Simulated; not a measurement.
## Quasiparticle gap of AlH3 (R-3c)

How far does one-shot GW move the PBE gap of AlH3 (R-3c)?

Main program and level: unnamed code; PBE, then G0W0 on it, plane waves, PAW.

## 1. Set-up

Symmetry: R-3c, No. 167, trigonal system. The conventional cell has a = 4.449 Å, b = 4.449 Å, c = 11.804 Å, α = 90.00°, β = 90.00°, γ = 120.00°. Nearest to Al lie 6 H at 1.72 Å. Nearest to H lie 2 Al at 1.72 Å. Farther neighbours are not listed.

The cell and positions come from the Crystallography Open Database and are kept as given unless a step says otherwise. The default PAW set here is soft_2. Its files were made with PBE.

## 2. Bands along the symmetry lines

Levels along a band path and on the mesh show where this functional puts the band edges.

This step: DFT, PBE, plane waves, PAW.

input.yaml reads:

```yaml
crystal:
  lattice:
    - [2.22465, 1.2844022764, 3.9345666667]
    - [-2.22465, 1.2844022764, 3.9345666667]
    - [0.0, -2.5688045527, 3.9345666667]
  atoms:
    - { symbol: Al, position: [0.0, 0.0, 0.0] }
    - { symbol: Al, position: [0.5, 0.5, 0.5] }
    - { symbol: H, position: [0.878, 0.622, 0.25] }
    - { symbol: H, position: [0.25, 0.878, 0.622] }
    - { symbol: H, position: [0.622, 0.25, 0.878] }
    - { symbol: H, position: [0.122, 0.378, 0.75] }
    - { symbol: H, position: [0.75, 0.122, 0.378] }
    - { symbol: H, position: [0.378, 0.75, 0.122] }
kpoints:
  mp_grid: { grid: [6, 6, 6] }
  band_path:
    path:
      - [[0.0, 0.0, 0.0], [0.5, 0.5, 0.5], [0.7622910261068, 0.2377089738932, 0.5]]
      - [[0.4999999999973, -0.2377089738918, 0.2377089738917], [0.5000000000017, 3.748449628101e-12, 1.030064881351e-12], [0.0, 0.0, 0.0], [0.3688544869446, -0.3688544869446, 0.0]]
      - [[0.6311455130521, 7.052134683981e-13, 0.3688544869459], [0.4999999999963, -1.709534324762e-12, 0.499999999999], [0.0, 0.0, 0.0]]
    npoints: 10
hamiltonian:
  xc: pbe
scf:
  occupations: { method: fermi_dirac, width: 0.02 }
  n_extra_bands: 6
output:
  forces: true
  stress: true
  eigenvalues: true
  write_density: true
  write_potential: true
  elf: true
  volumetric_format: npy
```

Launch:

```bash
$ dft run input.yaml --threads 3 --pin off --max-ram 64512MiB --backend cuda --events-out ev --progress --plain --runs-dir out --devices 1 --max-vram 24GiB  # rebuilt from the run's record
```

Numbers of over 12 decimals in the logs are rounded to 6 here.

The program printed:

```text
scf.n_extra_bands = 6 over 6 filled bands (N_el = 12.0): the run solves 12 bands
GPUs: using 1 of 1 available (devices: 1).
Engine: dft, x86_64-unknown-linux-gnu
Pseudopotentials: kind: paw
Pseudopotential: Al, paw, valence charge 3, recommended cutoff 420 eV (normal), Al.paw
Pseudopotential: H, paw, valence charge 1, recommended cutoff 420 eV (normal), H.paw
Functional definition: PBE
  parameter kappa = 0.804
  parameter beta = 0.066725
  exchange = pbe_x(kappa = kappa, mu = beta*pi^2/3)
  correlation = pbe_c(beta = beta)
device memory: the entry about to start is reckoned to put 0.9 GiB on a device that reports 77.4 GiB free (of which the cap on the GPU budget leaves the run 24.0 GiB)
GPU FFT provider: cuFFT
GPU libraries: cuBLAS 13.8.1, cuFFT 12.4.0, cuSOLVER 12.3.2
Crystal: 8 atoms, lattice volume = 67.454 Å³
Basis set: ecut = 420 eV, 1309 PW (Γ), exchange–correlation on 64×64×64 points (8 copies of the dense FFT grid, shifted against one another)
Bands: 12, of which v1, the nominal top of the filled ones, is band 6 counted from 1 (5 counted from 0)
Symmetry: 12 space group operations
Space group: R-3c (ITA 167), of the structure as read, at distance tolerance 4.1e-5 Å
k-points: 32 of 216
Non-local potential: Al, projectors of the file, l = 0: 2, l = 1: 2, l = 2: 1
Non-local potential: H, projectors of the file, l = 0: 2, l = 1: 1
PAW form: soft (Blöchl's): semilocal exchange-correlation on the pseudo side does not see the compensation charge
PAW one-centre angular grid: Al, 110 points (default); XC on 64 Gauss nodes
PAW one-centre angular grid: H, 110 points (default); XC on 64 Gauss nodes
Initial density: superposition of atomic densities (neutral atoms: chi_scale 0, normalization atom), corrected by the library's trained network
Initial wavefunctions: pseudopotential atomic-orbital guess
GPU buffer pool allocated for 32768 grid points (all kernels)
GPU transforms: local potential and band sums: pruned to the plane-wave sphere, on 32×32×32
Functional: x = pbe(κ = 0.804, μ = 0.219515), c = pbe(β = 0.066725)
SCF iter   1: F=—  HF=-1170.256098 eV  |F-HF|=—  |Δ(HF+E_count)|=         —  Δρ=6.59e-4  dr2=1.18e-4  ethr=1.77e-3  ⟨swp⟩=6.8  Hψ=2861  notcnv=0
preconditioner: auto → none  [insulator: Δε(μ)=2.309 eV  Ē_g=10.377 eV  σ=0.020 eV  W_gap=1.00  n_scr=14 (ndim 8)  ℏωp=15.7 eV  f_vac=0.000  D(μ)=0.00/eV (n_scr^D=0)  ε∞_Penn≈3.3]
SCF iter   2: F=—  HF=-1170.256949 eV  |F-HF|=—  |Δ(HF+E_count)|=   8.51e-4  Δρ=3.45e-4  dr2=2.60e-5  ethr=9.81e-7  ⟨swp⟩=2.2  Hψ=867  notcnv=0  defer=11
SCF iter   3: F=—  HF=-1170.257199 eV  |F-HF|=—  |Δ(HF+E_count)|=   2.50e-4  Δρ=5.07e-5  dr2=9.79e-7  ethr=2.17e-7  ⟨swp⟩=2.0  Hψ=544  notcnv=0  defer=11
SCF iter   4: F=—  HF=-1170.257201 eV  |F-HF|=—  |Δ(HF+E_count)|=   2.36e-6  Δρ=1.55e-5  dr2=1.15e-7  ethr=8.16e-9  ⟨swp⟩=2.5  Hψ=528  notcnv=0  defer=11
iter 5 did not close the SCF: its close was put off for the readings that it lacked (scf_convergence_deferred on its scf_iter line)
SCF iter   5: F=-1170.257201 eV  HF=-1170.257201 eV  |F-HF|=1.33e-9  |Δ(HF+E_count)|=   6.37e-8  Δρ=2.00e-6  dr2=1.63e-9  ethr=9.62e-10  ⟨swp⟩=2.6  Hψ=545  notcnv=0  defer=11
SCF iter   6: F=-1170.257201 eV  HF=-1170.257201 eV  |F-HF|=5.68e-12  |Δ(HF+E_count)|=   1.39e-9  Δρ=1.22e-7  dr2=5.21e-12  ethr=1.36e-11  ⟨swp⟩=7.0  Hψ=2127  notcnv=0
SCF 1 converged in 6 iterations: F = -1170.257201 eV  dr2 = 5.21e-12
  greatest PAW one-centre occupation: 0.386 electrons in one spin orbital (limit 2), on the Al atom at site 1 (counted from 0), in its partial waves of l = 0
device memory: the entry about to start is reckoned to put 1.3 GiB on a device that reports 73.8 GiB free (of which the cap on the GPU budget leaves the run 24.0 GiB)
NSCF: frozen V_eff on 73 k-points, pencils in batches of 32, up to order 56
SCF converged after 6 iterations
Free energy (F): -1170.257201 eV
Harris-Foulkes:  -1170.257201 eV  (|F-HF|=5.68e-12)
Internal energy: -1170.257201 eV  (E = F + TS)
E sigma→0 (E₀):  -1170.257201 eV
Fermi energy:    2.265485 eV
--- Per-component energies (eV) ---
  E_band       = -24.808367
  E_kinetic    = 133.343379
  E_local      = -94.378814  (includes V_loc(G=0)·N_el)
  E_nonlocal   = 28.374197
  E_hartree    = 24.364522
  E_xc         = -134.927567
  E_vxc        = -129.579409  (∫ρ·V_xc dr)
  E_paw        = -937.865400  (= ΣΔE_a)
  E_vpaw       = -11.289008  (= ΣTr[D̂ρ^β])
  E_aug_tail   = -0.007769  (compensation charges beyond the density's cutoff)
  E_ewald      = -189.159750
  E_smearing   = -0.000000  (= −TS)
  E_closure    = 0.000000  (closes the sum)
  Σ components = -1170.257201   (vs F -1170.257201, Δ=0.00e0)
--- Forces (eV/Å), atoms counted from 1 ---
  atom   1  Al    -0.00000000    -0.00000000     0.00000000
  atom   2  Al     0.00000000     0.00000000     0.00000000
  atom   3  H      0.03443373     0.00000000     0.00000000
  atom   4  H     -0.01721687     0.02982049    -0.00000000
  atom   5  H     -0.01721687    -0.02982049     0.00000000
  atom   6  H     -0.03443373     0.00000000     0.00000000
  atom   7  H      0.01721687    -0.02982049     0.00000000
  atom   8  H      0.01721687     0.02982049    -0.00000000
  max |Σ_I F_I| component: 3.47e-18 eV/Å
--- Stress (GPa, compression-positive) ---
        1.273123      -0.000000       0.000000
       -0.000000       1.273123      -0.000000
        0.000000      -0.000000       1.041114
  P = ⅓ Tr σ = 1.1958 GPa (11.958 kbar)
--- Band table (eV; the first three rows and the last of 32) ---
  k-point 0: bands = [... 2 lower, -0.6712, -0.6712, 1.0112, 1.0112, 3.3854, 7.0943, 7.0976, 7.0976, ... 2 higher]
  k-point 1: bands = [... 2 lower, -1.1292, -0.7230, 0.6770, 0.8302, 4.0145, 6.6776, 6.9376, 7.4292, ... 2 higher]
  k-point 2: bands = [... 2 lower, -0.8996, -0.7399, 0.0430, 0.2971, 4.7118, 5.7827, 7.5775, 8.0662, ... 2 higher]
  k-point 31: bands = [... 2 lower, -0.1577, -0.1577, -0.1577, -0.1577, 6.0160, 6.0160, 9.5341, 9.5341, ... 2 higher]
```

The job ended after 6 s (1 × NVIDIA H100 80GB HBM3 (shared by 3 runs) with 3 threads of AMD EPYC 7R13 (Zen 3), shared host; peak memory 0.99 GiB).

Numbers from this step:

| Item | Value |
| --- | --- |
| pressure | 1.196 GPa |
| filled bands | 6 |
| gap | 2.289 eV |
| valence top at | k = (0.566, 0.000, 0.434) |
| conduction bottom at | Γ |
| least direct gap | 2.374 eV |

Over mesh and path the gap is 2.289 eV, from k = (0.566, 0.000, 0.434) to k = Γ. The least direct gap found is 2.374 eV, at k = Γ. On the 6×6×6 mesh alone the same run gives 2.306 eV, so that mesh misses an edge of PBE: 2.306 − 2.289 = +0.017 eV.

The electronic bands at the labelled points (eV, zero at the top of the highest nominally filled band; v1 is the highest filled band, c1 the lowest empty one):

```
     point     v4     v3     v2     v1    c1    c2    c3    c4
         Γ  -1.77  -1.77  -0.09  -0.09  2.29  6.00  6.00  6.00
   halfway  -1.67  -1.67  -0.52  -0.52  3.83  6.17  6.39  6.39
         T  -1.25  -1.25  -1.25  -1.25  4.92  4.92  8.44  8.44
   halfway  -2.81  -2.81  -0.62  -0.62  5.74  5.74  7.40  7.40
        H2  -3.91  -3.91  -0.70  -0.70  5.98  5.98  8.42  8.42
jump to H0  -3.91  -3.91  -0.70  -0.70  5.98  5.98  8.42  8.42
   halfway  -2.81  -2.81  -1.05  -1.05  5.41  5.41  7.35  7.35
         L  -1.70  -1.70  -1.36  -1.36  4.03  4.03  7.70  7.70
   halfway  -2.15  -1.85  -0.74  -0.50  3.33  5.13  6.02  6.50
         Γ  -1.77  -1.77  -0.09  -0.09  2.29  6.00  6.00  6.00
   halfway  -2.83  -1.59  -1.20  -0.67  3.79  5.39  6.30  6.79
        S0  -4.14  -2.77  -2.08  -0.13  6.25  6.40  6.76  8.72
jump to S2  -4.14  -2.77  -2.08  -0.13  6.25  6.40  6.76  8.72
   halfway  -4.32  -3.05  -2.57   0.00  5.67  7.24  7.38  8.57
         F  -3.63  -3.14  -3.03  -0.04  5.61  7.49  7.86  7.96
   halfway  -2.62  -2.52  -1.88  -0.02  4.40  5.84  6.73  6.77
         Γ  -1.77  -1.77  -0.09  -0.09  2.29  6.00  6.00  6.00
```

Valence density in the ac plane of the conventional cell at fractional y = 0.000, with atoms of Al and H within 0.2 Å of it. It is the smooth field of the valence electrons, not physical close to the nuclei.

Ten even steps from '0' (0.0 e/Å³) to '9' (1.4 e/Å³), each cell a mean:
```
00122100000000
01258510000010
00135410000000
00001100000000
00000001221000
00000013882000
00000013652000
00000001110000
00012110000000
01248520000000
01246310000010
00111000000100
00000000122210
01100001377311
00000001254210
00000000111000
00001221000000
00015952000000
00014642000000
00001111000000
00000000121100
00000001376310
00100000255310
00000000011100
```
Columns run along a (4.4 Å), rows up along c (11.8 Å), edges of the conventional cell, whose origin can differ from the input's. Atoms in or near the plane, at fractional coordinates: Al at (0.00, 0.50), Al at (0.00, 0.00), H at (0.63, 0.75), H at (0.67, 0.08), H at (0.71, 0.42), H at (0.37, 0.25), H at (0.33, 0.92), H at (0.29, 0.58).

Electrostatic potential energy in the ac plane of the conventional cell at fractional y = 0.000, with atoms of Al and H within 0.2 Å of it. With pseudopotentials it is smooth inside the atoms' cores, unlike the true potential.

Values in eV, 24 rows by 14 columns, each cell a mean:
```
 -7 -12 -13  -3   2   4   6   7   6   5   2  -7 -14  -9
-11  -8  -3  -8 -19 -11   4   6   6   5   4   1  -5 -10
  2   3   4  -1 -11  -6   3   4   5   5   5   5   4   3
  6   6   6   6   4   4   3   3   3   5   6   6   6   6
  7   7   7   6   5   4   3   2   1   2   5   6   7   7
  7   7   7   6   6   5   4  -1 -18 -18  -1   6   7   7
  7   7   7   6   6   5   4   1 -11 -11   1   6   7   7
  7   7   7   6   5   4   3   3   3   4   5   6   7   7
  5   6   6   5   3   3   3   3   4   5   6   6   6   6
 -1   1   2  -7 -18 -12   3   5   5   5   5   4   2   0
-13 -12  -7  -5 -12  -5   4   6   6   5   3  -2 -10 -13
 -3 -10 -14  -3   3   5   6   7   6   5   1  -9 -14  -5
 -7 -12 -13  -2   4   6   7   6   5   3   0  -8 -14  -9
-11  -8  -2   3   5   6   6   5  -2 -18 -17  -2  -6 -10
  2   3   5   5   5   5   4   4   0 -11  -8   3   4   3
  6   6   6   6   5   4   3   3   3   4   5   6   6   6
  7   7   7   6   4   1   2   3   4   5   6   7   7   7
  7   7   7   4 -11 -19 -10   3   5   5   6   7   7   7
  7   7   7   5  -5 -13  -5   3   4   5   6   7   7   7
  7   7   7   6   5   3   3   3   3   5   6   6   7   7
  5   6   6   6   5   4   3   3   3   2   4   5   6   6
 -1   1   3   5   5   5   5   4  -2 -18 -15   1   2   0
-13 -13  -6   1   4   6   6   6   1 -11  -9  -4 -10 -13
 -3 -10 -14  -3   3   6   7   7   6   4   1  -9 -14  -5
```
Columns run along a (4.4 Å; values clipped at the 3rd and 97th percentile), rows up along c (11.8 Å), edges of the conventional cell, whose origin can differ from the input's. Atoms in or near the plane, at fractional coordinates: Al at (0.00, 0.50), Al at (0.00, 0.00), H at (0.63, 0.75), H at (0.67, 0.08), H at (0.71, 0.42), H at (0.37, 0.25), H at (0.33, 0.92), H at (0.29, 0.58).

(Part 1 of 2 ends here.)

[Paths, hosts, dates, memory and timing lines, banners, echoed tables and standing remarks are left out of the program output.]

[Logs are printed without paths, hosts, clocks, repeated set-up lines and the standing remarks that a program may print on its own settings, such as how far it seeks lower states.]

[Runs of the session that timed out or met a known fault of the program may be left out.]

[Cells called generated may have been cut or substituted from an entry of the Crystallography Open Database or the Materials Project.]

[Hosts, paths, dates, database ids (printed as entryN), source tags and the programs' standing remarks are cut or masked in the printed files.]

[Where an RPA ε∞ is given, it is that of the G0W0 mesh and is not shown converged in it. Names of k-points follow the symmetry that the program found, which can be lower than the space group named. Band edges on a path are those of the sampled points; other points can move an edge, and change direct to indirect where valleys lie close.]

[Hybrid gaps are those of their k-mesh and are not shown converged in it.]
